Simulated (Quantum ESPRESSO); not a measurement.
## SiC (Moissanite 3C): pressure against volume, fitted and tested on a withheld row

System: SiC (Moissanite 3C), 1 Si and 1 C in the cell, space group F-43m. From the study “SiC (Moissanite 3C): from strain to phonon shift”.

Method: DFT LDA, scalar-relativistic, plane waves, PseudoDojo norm-conserving pseudopotentials (Quantum ESPRESSO 7.5). Settings shared by all rows: cutoff 90 Ry, 12×12×12 k-mesh, fixed occupations, SCF threshold 1.00e-12 Ry.

Each row is one run; the cell is scaled evenly and the fractional positions agree within 0.0002.

Results; the value marked ? is withheld (times on 4 MPI ranks of Arm Neoverse V1, shared host):

```csv
volume (Å³/atom),pressure (GPa),time
9.5095,15.90,7.3 s
9.813,?,6.5 s
10.116,0.01,8.9 s
10.42,-6.37,8.3 s
10.723,-11.88,8.2 s
```

Q: Fit the rows given and predict the pressure at volume = 9.813 Å³/atom.

**Law.** The bulk modulus is B = −dP/d ln V, and it changes with volume, so the pressure is fitted as a parabola in u = ln(V/10.116). In symbols, P = c0 + c1 u + c2 u², with pressure in GPa.

**Fit.** Least squares on 4 rows gives c0 = 0.025342, c1 = -229.664 and c2 = 437.604.

```csv
volume (Å³/atom),u,computed,fit,computed − fit
9.5095,-0.061827,15.90,15.898,0.002
10.116,0,0.01,0.025,-0.015
10.42,0.029609,-6.37,-6.391,0.021
10.723,0.058273,-11.88,-11.872,-0.008
```

At V = 10.116, where u = 0, the slope gives B = −dP/d ln V = 230 GPa. The fit crosses zero pressure at u = 1.1e-4, V = 10.12 Å³/atom.

**Prediction.** At volume = 9.813 Å³/atom, u = -0.03041, so the law predicts 7.414 GPa. The computed value is 7.38 GPa, 0.034 below the prediction (0.5 % of it). The row lies between fitted rows, so this is an interpolation.

[Host names and launcher messages were left out of these logs when they were recorded.]

[Logs are printed without paths, hosts, clocks, repeated set-up lines and the standing remarks that a program may print on its own settings, such as how far it seeks lower states.]

[Hosts, paths, dates, database ids (printed as entryN), source tags and the programs' standing remarks are cut or masked in the printed files.]
